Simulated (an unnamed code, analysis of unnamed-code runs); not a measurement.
# LaScO3 (Pnma), nudged elastic band: V_O hop (3.0 Å) (q = 0)

Aim: the barrier of one jump in LaScO3 (Pnma) at charge 0: V_O hop (3.0 Å). The model is a cell of 40 host atoms with 1 O taken out; O is the atom that moves.

Method: plane-wave PAW DFT, PBE; nudged elastic band between two relaxed defect structures, in the unnamed code.

This is a report of a sequence of runs, with most program output left out.

### 1. Set-up

The cell holds 39 atoms: 8 La, 8 Sc and 23 O. Cell: a = 9.939 Å, b = 8.156 Å, c = 10.018 Å, α = 65.4°, β = 48.2°, γ = 66.4°. It derives from LaScO3 (space group Pnma). Nearest the centre at fractional (0.441, 0.258, 0.657): Sc11 at 1.47 Å, O34 at 1.52 Å, La2 at 2.18 Å, O24 at 2.55 Å, O32 at 2.63 Å, O18 at 2.78 Å, Sc10 at 3.08 Å, La6 at 3.19 Å.

The cell's shortest repeat is 8.2 Å.

### 2. Relaxation of the start point, charge 0

A barrier is counted from a minimum, so both ends are relaxed first. Small random displacements break the symmetry of the ideal sites, so that the defect can distort if it gains by it.

The input, q0.start/input.yaml:

```yaml
crystal:
  lattice:
    - [0.0, 8.14383348, 5.69789441]
    - [5.83496955, 0.0, 5.69789441]
    - [5.83496955, 8.14383348, 0.0]
  atoms:
    - { symbol: La, position: [0.15377151, 0.85806603, 0.09622849] }
    - { symbol: La, position: [0.65377151, 0.35806603, 0.59622849] }
    - { symbol: La, position: [0.35806603, 0.15377151, 0.39193397] }
    - { symbol: La, position: [0.85806603, 0.65377151, 0.89193397] }
    - { symbol: La, position: [0.14193397, 0.34622849, 0.10806603] }
    - { symbol: La, position: [0.64193397, 0.84622849, 0.60806603] }
    - { symbol: La, position: [0.34622849, 0.64193397, 0.40377151] }
    - { symbol: La, position: [0.84622849, 0.14193397, 0.90377151] }
[... 27 atom lines left out ...]
    - { symbol: O, position: [0.22317641, 0.98035258, 0.22297996] }
    - { symbol: O, position: [0.72317641, 0.48035258, 0.72297996] }
    - { symbol: O, position: [0.48035258, 0.22317641, 0.07349104] }
    - { symbol: O, position: [0.98035258, 0.72317641, 0.57349104] }
basis:
  ecutwfc: 420
  xc_grid: 2
hamiltonian:
  xc: pbe
kpoints:
  mp_grid: { grid: [1, 1, 1] }
scf:
  occupations: { method: fixed }
  max_iter: 60
output:
  forces: true
relax:
  f_tol: 0.015
  max_steps: 70
  random_displacement: { amplitude: 0.03, seed: 666 }
```

The run is started by

```sh
$ dft run input.yaml --threads 4 --pin off --max-ram 7536MiB --backend cpu --events-out ev --progress --plain --runs-dir out
```

It took 30 s on 4 threads of Arm Neoverse N1, shared host; peak memory 0.76 GiB.

The steps of the relaxation:

```tsv
step	energy less that of the first step (eV)	largest force component (eV/Å)
1	0.0000	0.6435
2	-0.0251	0.8972
3	-0.2990	0.1555
4	-0.2992	0.1192
5	-0.3168	0.0388
6	-0.3172	0.0229
7	-0.3177	0.0037
```

The atoms that moved most (Å, from the sites as typed, ahead of the random displacement, the mean shift of all atoms taken out):

```tsv
atom	dx	dy	dz	length
O29	0.039	-0.110	0.032	0.121
O34	0.039	0.110	0.031	0.120
La6	0.073	0.000	0.034	0.081
O33	-0.018	-0.068	0.030	0.077
O30	-0.018	0.068	0.030	0.077
La1	0.003	0.000	0.075	0.075
O35	0.002	-0.073	0.004	0.073
O28	0.002	0.073	0.004	0.073
```

Final coordinates:

```xyz
39
Lattice="0.0000 8.1438 5.6979 5.8350 0.0000 5.6979 5.8350 8.1438 0.0000" Properties=species:S:1:pos:R:3 pbc="T T T"
La    5.5748    2.0340    5.8391
La    5.5289   10.1780    5.7907
La    3.1883    6.0635    2.8930
La    9.0233   14.2922    8.5907
La    2.6633    2.0340    2.7438
La    8.5623   10.1779    8.5125
La    6.0998    6.1675    5.6144
La    6.0997   14.1883    5.6145
Sc    8.7548    8.1617    5.6880
Sc    2.9074    8.1190    5.6883
Sc    5.8390    8.0955    2.8101
Sc    5.8520    8.1636    8.5669
Sc    5.8520    4.0483    2.8691
Sc    0.0041    4.1164    2.8101
Sc    2.9076    4.0930   -0.0095
Sc    2.9199    4.0503    5.6880
O     8.9901   10.1779    5.0954
O     3.0910   10.1778    5.1762
O     5.6295    6.1100    2.2704
O     5.6295    6.1019    7.9683
O     6.0571   10.1779    9.1389
O     8.5250    6.1124    6.2575
O     2.6901    6.0994    6.2575
O     7.5683    7.7462    3.9773
O     1.7487    7.6512    3.9967
O     1.2042    0.4754    1.1866
O     6.9953    8.5693    6.8282
O     4.6541    4.5812    4.5415
O     4.6908   12.5425    4.5690
O     4.0887    3.6995    1.7187
O     9.9270   11.7863    7.3805
O     9.9273    8.5697    7.3801
O     4.0887    8.5123    7.4164
O     4.6905    7.8130    4.5687
O    10.4890   15.7745   10.2391
O     7.0392    3.5925    6.8846
O     6.9951   11.7864    6.8282
O     1.7333    4.4656    3.9773
O     7.5838   12.7045    9.6947
```

Neighbours of O34 at the end:

```tsv
atom	distance (Å)
Sc11	2.119
Sc10	2.128
La7	2.406
La2	2.791
La3	2.850
O18	2.919
O24	2.939
O33	2.993
O25	3.001
O19	3.011
O32	3.043
```

This step gave:

* free energy: -80214.6601 eV
* largest move from the ideal geometry of this structure, a common shift of the far atoms taken out: 0.1206 Å

The relaxation gained 0.318 eV and ended with a largest force component of 0.0037 eV/Å.

### 3. Relaxation of the end point, charge 0

The end point is relaxed in the same cell and settings, so that the two energies compare.

The input, q0.end/input.yaml:

```yaml
crystal:
  lattice:
    - [0.0, 8.14383348, 5.69789441]
    - [5.83496955, 0.0, 5.69789441]
    - [5.83496955, 8.14383348, 0.0]
  atoms:
    - { symbol: La, position: [0.15377151, 0.85806603, 0.09622849] }
    - { symbol: La, position: [0.65377151, 0.35806603, 0.59622849] }
[... 3 atom lines left out ...]
    - { symbol: La, position: [0.64193397, 0.84622849, 0.60806603] }
    - { symbol: La, position: [0.34622849, 0.64193397, 0.40377151] }
[... 2 atom lines left out ...]
    - { symbol: Sc, position: [0.75, 0.25, 0.25] }
    - { symbol: Sc, position: [0.25, 0.25, 0.75] }
[... 6 atom lines left out ...]
    - { symbol: O, position: [0.80693376, 0.09194801, 0.44306624] }
    - { symbol: O, position: [0.09194801, 0.30693376, 0.65805199] }
[... 4 atom lines left out ...]
    - { symbol: O, position: [0.17650896, 0.52702004, 0.76964742] }
[... 1 atom line left out ...]
    - { symbol: O, position: [0.02702004, 0.17650896, 0.02682359] }
    - { symbol: O, position: [0.52702004, 0.67650896, 0.52682359] }
[... 4 atom lines left out ...]
    - { symbol: O, position: [0.32349104, 0.97297996, 0.73035258] }
[... 1 atom line left out ...]
    - { symbol: O, position: [0.408373, 0.192147, 0.841627] }
[... 4 atom lines left out ...]
    - { symbol: O, position: [0.98035258, 0.72317641, 0.57349104] }
basis:
  ecutwfc: 420
  xc_grid: 2
hamiltonian:
  xc: pbe
kpoints:
  mp_grid: { grid: [1, 1, 1] }
scf:
  occupations: { method: fixed }
  max_iter: 60
output:
  forces: true
relax:
  f_tol: 0.015
  max_steps: 70
  random_displacement: { amplitude: 0.03, seed: 666 }
```

It took 30 s on 4 threads; peak memory 0.76 GiB.

Step by step:

```tsv
step	energy less that of the first step (eV)	largest force component (eV/Å)
1	0.0000	0.6650
2	0.0756	1.4190
3	-0.2157	0.1992
4	-0.2330	0.0769
5	-0.2325	0.0600
6	-0.2351	0.0307
7	-0.2358	0.0097
```

Relaxation steps 2, 5 were tried and not accepted.

The atoms that moved most (Å, from the sites as typed, ahead of the random displacement, the mean shift of all atoms taken out):

```tsv
atom	dx	dy	dz	length
O24	-0.048	-0.045	0.049	0.082
Sc11	-0.010	0.014	-0.047	0.049
La6	0.018	-0.042	0.012	0.047
O30	-0.030	0.012	0.029	0.044
O27	0.018	0.036	0.017	0.043
Sc10	-0.027	0.029	0.009	0.041
O22	0.028	-0.001	-0.028	0.040
La7	0.031	-0.022	-0.011	0.039
```

Neighbours of O34 at the end:

```tsv
atom	distance (Å)
Sc11	2.118
Sc14	2.124
La2	2.406
La5	2.531
O26	2.936
O36	2.942
O38	2.964
O24	2.989
O31	3.027
O32	3.041
```

Read from the output:

```
free energy                                                                                       : -80214.9023 eV
largest move from the ideal geometry of this structure, a common shift of the far atoms taken out : 0.08623 Å
```

The relaxation gained 0.236 eV and ended with a largest force component of 0.0097 eV/Å. The end lies 0.242 eV below the start.

### 4. Nudged elastic band, charge 0

5 movable images are laid between the ends on straight lines. Each image feels the true force across the path and a spring force along it. The highest image is set to climb to the top of the path.

This step: plane-wave PAW DFT, PBE; nudged elastic band between two relaxed defect structures.

The input, q0.neb/input.yaml:

```yaml
crystal:
  lattice:
    - [0.0, 8.14383348, 5.69789441]
    - [5.83496955, 0.0, 5.69789441]
    - [5.83496955, 8.14383348, 0.0]
  atoms:
    - { symbol: La, position: [0.15956892, 0.86522034, 0.09018963] }
    - { symbol: La, position: [0.65925685, 0.35702694, 0.59051792] }
    - { symbol: La, position: [0.35293811, 0.15478987, 0.39161864] }
    - { symbol: La, position: [0.85812959, 0.64956454, 0.89684497] }
    - { symbol: La, position: [0.13743168, 0.3441174, 0.11232518] }
    - { symbol: La, position: [0.6381623, 0.85580679, 0.61161074] }
    - { symbol: La, position: [0.34864485, 0.63670618, 0.40867459] }
    - { symbol: La, position: [0.84110221, 0.14425574, 0.90111421] }
    - { symbol: Sc, position: [0.25002425, 0.74823364, 0.7521657] }
    - { symbol: Sc, position: [0.74849305, 0.24982278, 0.24845608] }
    - { symbol: Sc, position: [0.24328594, 0.24989942, 0.75078419] }
    - { symbol: Sc, position: [0.75151702, 0.75200358, 0.25091033] }
    - { symbol: Sc, position: [-0.00114127, 0.50468062, 0.49823578] }
    - { symbol: Sc, position: [0.49897367, -0.00578508, 0.00648587] }
    - { symbol: Sc, position: [0.00131183, -0.002975, 0.50127525] }
    - { symbol: Sc, position: [0.49760084, 0.50066703, -0.0002583] }
    - { symbol: O, position: [0.30164323, 0.59261413, 0.94812112] }
    - { symbol: O, position: [0.81422825, 0.09420461, 0.43552586] }
    - { symbol: O, position: [0.0919601, 0.30649459, 0.65829743] }
    - { symbol: O, position: [0.59146762, 0.80699195, 0.1577962] }
    - { symbol: O, position: [0.90780234, 0.69611283, 0.34196046] }
    - { symbol: O, position: [0.1938757, 0.90434348, 0.55667857] }
    - { symbol: O, position: [0.69307403, 0.40513632, 0.05588994] }
    - { symbol: O, position: [0.17607433, 0.52194888, 0.77510471] }
    - { symbol: O, position: [0.67061787, 0.03080947, 0.26889119] }
    - { symbol: O, position: [0.03012512, 0.17812938, 0.02825019] }
    - { symbol: O, position: [0.52587952, 0.67249012, 0.52636941] }
    - { symbol: O, position: [0.280977, 0.51607043, 0.28155528] }
    - { symbol: O, position: [0.76904775, 0.03283072, 0.77107549] }
    - { symbol: O, position: [0.02758978, 0.27404465, 0.42667743] }
    - { symbol: O, position: [0.52063381, 0.77466266, 0.92662943] }
    - { symbol: O, position: [0.3230937, 0.97213605, 0.72920126] }
    - { symbol: O, position: [0.82306226, 0.4785422, 0.22218089] }
    - { symbol: O, position: [0.47866273, 0.32315106, 0.48070829] }
    - { symbol: O, position: [0.96818386, 0.82881169, 0.9687976] }
    - { symbol: O, position: [0.22151423, 0.98676461, 0.21961775] }
    - { symbol: O, position: [0.72341075, 0.47496825, 0.72386272] }
    - { symbol: O, position: [0.47465896, 0.22337709, 0.07368109] }
    - { symbol: O, position: [0.98087419, 0.72058088, 0.57913474] }
basis:
  ecutwfc: 420
  xc_grid: 2
hamiltonian:
  xc: pbe
kpoints:
  mp_grid: { grid: [1, 1, 1] }
scf:
  occupations: { method: fixed }
  max_iter: 60
output:
  forces: true
neb:
  images: 5
  f_tol: 0.03
  climbing: true
  initial_path: linear
  max_iterations: 45
  order_check: false
  final_atoms:
    - { symbol: La, position: [0.15529594, 0.85587796, 0.09579371] }
    - { symbol: La, position: [0.65275733, 0.36085792, 0.59575487] }
[... 3 atom lines left out ...]
    - { symbol: La, position: [0.63864313, 0.85206008, 0.60555275] }
    - { symbol: La, position: [0.34105357, 0.64559704, 0.40557277] }
[... 2 atom lines left out ...]
    - { symbol: Sc, position: [0.7546987, 0.24736935, 0.24824019] }
    - { symbol: Sc, position: [0.24738575, 0.24489041, 0.75359263] }
[... 6 atom lines left out ...]
    - { symbol: O, position: [0.80951356, 0.09396596, 0.43946028] }
    - { symbol: O, position: [0.09477984, 0.30735679, 0.65549589] }
[... 4 atom lines left out ...]
    - { symbol: O, position: [0.18194187, 0.53055189, 0.75798553] }
[... 1 atom line left out ...]
    - { symbol: O, position: [0.02552836, 0.18116787, 0.02383484] }
    - { symbol: O, position: [0.52892569, 0.678041, 0.52859778] }
[... 4 atom lines left out ...]
    - { symbol: O, position: [0.32415293, 0.97361128, 0.72872687] }
[... 1 atom line left out ...]
    - { symbol: O, position: [0.40652494, 0.19246409, 0.8422028] }
[... 4 atom lines left out ...]
    - { symbol: O, position: [0.98088247, 0.72247196, 0.57538234] }
```

Run time: 11 min. Hardware: 4 threads; peak memory 2.2 GiB; 28 min of CPU time.

Images along the path:

```tsv
image	path (Å)	energy (eV)	O34: x, y, z (Å)
0	0.000	0.0000	4.690, 7.813, 4.569
1	0.663	0.3005	4.668, 8.224, 4.504
2	1.325	1.0634	4.658, 8.768, 4.308
3	1.987	1.7945	4.868, 9.323, 4.057
4	2.647	1.0809	5.197, 9.767, 3.769
5	3.305	0.0700	5.626, 10.083, 3.518
6	3.963	-0.2422	6.037, 10.169, 3.413
```

Read from the output:

- free energy: -80212.8656 eV
- barrier forward: 1.795 eV
- barrier backward: 2.037 eV
- end less start: -0.2422 eV
- hop length: 2.950 Å

Track of the atom that was set to move:

```tsv
image	x (Å)	y (Å)	z (Å)	nearest neighbour	distance (Å)
0	4.69	7.813	4.569	Sc	2.119
1	4.668	8.224	4.504	Sc	2.049
2	4.658	8.768	4.308	Sc	1.981
3	4.868	9.323	4.057	Sc	1.924
4	5.197	9.767	3.769	Sc	1.961
5	5.626	10.08	3.518	Sc	2.057
6	6.037	10.17	3.413	Sc	2.118
```

The band met its tolerance of 0.03 eV/Å after 22 iterations, with image 3 on top (the start counts as 0). O34, which moves farthest between the ends, has 2 Sc at 2.12 Å and 1 La at 2.41 Å nearest at the start and 1 Sc at 1.92 Å at the top.

### 5. Saddle search from image 3

A minimum-mode search from an image of the band needs no end points, and checks the top by another method.

This step: plane-wave PAW DFT, PBE; minimum-mode saddle search in a defect supercell, started from an image of the band.

The input, q0.saddle/input.yaml:

```yaml
crystal:
  lattice:
    - [0.0, 8.14383348, 5.69789441]
    - [5.83496955, 0.0, 5.69789441]
    - [5.83496955, 8.14383348, 0.0]
  atoms:
    - { symbol: La, position: [0.14797361, 0.86993445, 0.10140352] }
    - { symbol: La, position: [0.67806839, 0.37580895, 0.57406636] }
    - { symbol: La, position: [0.34426213, 0.16145811, 0.38457086] }
    - { symbol: La, position: [0.86096283, 0.64942996, 0.89611702] }
    - { symbol: La, position: [0.13697613, 0.35228424, 0.10893162] }
    - { symbol: La, position: [0.63034941, 0.88057759, 0.60678199] }
    - { symbol: La, position: [0.33949151, 0.65739154, 0.40536399] }
    - { symbol: La, position: [0.85375659, 0.14964437, 0.88696256] }
[... 27 atom lines left out ...]
    - { symbol: O, position: [0.23958125, 0.95175932, 0.23321885] }
    - { symbol: O, position: [0.73002876, 0.46421392, 0.73434317] }
    - { symbol: O, position: [0.45554021, 0.2333273, 0.06782544] }
    - { symbol: O, position: [0.98304081, 0.71758599, 0.58292009] }
basis:
  ecutwfc: 420
  xc_grid: 2
hamiltonian:
  xc: pbe
kpoints:
  mp_grid: { grid: [1, 1, 1] }
scf:
  occupations: { method: fixed }
  max_iter: 60
output:
  forces: true
saddle:
  mode_guess:
    - [-0.0228, -0.0097, -0.0528]
    - [-0.0145, -0.0257, 0.0145]
[... 3 atom lines left out ...]
    - [-0.0033, 0.0042, -0.0137]
    - [-0.017, 0.0031, -0.0216]
[... 2 atom lines left out ...]
    - [-0.0224, -0.0235, 0.0118]
    - [-0.0451, -0.0333, 0.0329]
[... 6 atom lines left out ...]
    - [0.0777, -0.0349, -0.0164]
    - [0.0114, -0.0335, -0.0312]
[... 4 atom lines left out ...]
    - [0.0025, 0.0158, 0.0036]
[... 1 atom line left out ...]
    - [-0.0128, 0.028, 0.0527]
    - [0.0056, 0.0018, 0.0148]
[... 4 atom lines left out ...]
    - [-0.004, -0.0074, -0.0042]
[... 1 atom line left out ...]
    - [0.4161, 0.7717, -0.4166]
[... 4 atom lines left out ...]
    - [-0.0008, -0.0074, 0.0122]
  f_tol: 0.05
  max_steps: 30
  order_check: false
  dr2_threshold: 1.0e-08
```

The job ended after 2.5 min (4 threads; peak memory 0.78 GiB).

Read from the output:

```yaml
free_energy: -80212.8660 eV
barrier_forward: 1.794 eV
barrier_of_band: 1.795 eV
```

This gives 1.794 eV against the band's 1.795 eV: both methods end at the same energy.

### 6. What came out

- barrier forward: 1.79 eV
- barrier backward: 2.04 eV
- end less start: -0.24 eV
- hop length: 2.95 Å
- band iterations, as the log counts them: 22
- saddle search from image 3: 1.79 eV

The top of the band lies 1.79 eV above the start and 2.04 eV above the end. With an assumed prefactor of 1e13 per second it gives one hop a second along this one path at about 700 K; whether such hops link up through the crystal wasn't checked. At the top O34 stands 1.92 Å from its nearest Sc, 0.19 Å closer than at the start. Keep in mind: sampling at the zone centre alone can move energies of charged and open-shell states by tenths of an eV or more in cells of this size; periodic copies of the defect are only 8.2 Å apart; spin–orbit coupling, which can matter with heavy atoms, is left out.

[Logs are printed without paths, hosts, clocks, repeated set-up lines and the standing remarks that a program may print on its own settings, such as how far it seeks lower states.]

[Hosts, paths, dates, database ids (printed as entryN), source tags and the programs' standing remarks are cut or masked in the printed files.]
